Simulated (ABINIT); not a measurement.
Two runs on WS2 (Tungstenite).

```
W S
1.0
     1.57900    0.91164    6.16333
    -1.57900    0.91164    6.16333
     0.00000   -1.82327    6.16333
W S
1 2
Direct
  0.00000 0.00000 0.00000
  0.24970 0.24970 0.24970
  0.41900 0.41900 0.41900
```

The cell and positions come from the Crystallography Open Database and are kept as given unless a step says otherwise. Spin-orbit coupling is left out unless a run names it.

The first (ABINIT, G0W0 on LDA, norm-conserving files, 4×4×4 mesh, 43 bands, screening to 87.1 eV, Godby-Needs plasmon pole) moved the gap on the mesh from 1.30 eV to 1.83 eV.

**Question.** What gap does the second give (ABINIT, QSGW on LDA, norm-conserving files, 4×4×4 mesh, 43 bands, screening to 87.1 eV, Godby-Needs plasmon pole, carried to self-consistency)?

2.05 eV, that is +0.22 eV from the first. Updating levels and orbitals weakens the screening, and without vertex terms the gap overshoots.

A denser mesh or path gives a starting gap of 0.94 eV: the GW mesh misses a band edge, so its gaps are not the fundamental one.

In the updated screening the q = 0 part is built from Kohn-Sham bands under a rigid shift, the other q from the quasiparticle levels.

Wall times in the study that this comes from, which may hold more runs than are used here (ABINIT, LDA, WS2, 3 atoms, cutoff 29 Ha), all on 4 MPI ranks of Arm Neoverse V1, shared host:

| run | k-mesh | bands | screening cutoff | frequencies | runs | wall time |
| --- | --- | --- | --- | --- | --- | --- |
| SCF | 8×8×8 | – | – | – | 1 | 85 s |
| states at fixed density | 4×4×4 | 47 | – | – | 1 | 26 s |
| screening | 4×4×4 | 43 | 3.2 Ha | plasmon pole | 1 | 50 s |
| G0W0 self-energy | 4×4×4 | 43 | 3.2 Ha | plasmon pole | 1 | 11 s |
| QSGW self-energy, one cycle | 4×4×4 | 43 | 3.2 Ha | plasmon pole | 5 | 7.3 to 7.4 min each |
| screening, one cycle | 4×4×4 | 43 | 3.2 Ha | plasmon pole | 8 | 6.2 to 50 s each |

Each time is that of one step. Some steps read the files of earlier runs, which need not all be listed here.

[Paths, hosts, dates, memory and timing lines, banners, echoed tables and standing remarks are left out of the program output.]

[Logs are printed without paths, hosts, clocks, repeated set-up lines and the standing remarks that a program may print on its own settings, such as how far it seeks lower states.]

[Runs of the session that timed out or met a known fault of the program may be left out.]

[Hosts, paths, dates, database ids (printed as entryN), source tags and the programs' standing remarks are cut or masked in the printed files.]

[G0W0 gaps are taken among the corrected bands and points alone; a level outside them can change the order at an edge.]

[Where the unnamed code stands beside ABINIT at settings called matched, ABINIT's density can come from a denser mesh and the files from another edition; pairs whose starting gaps differed by over 0.03 eV were left out, so agreement reads better than it is.]
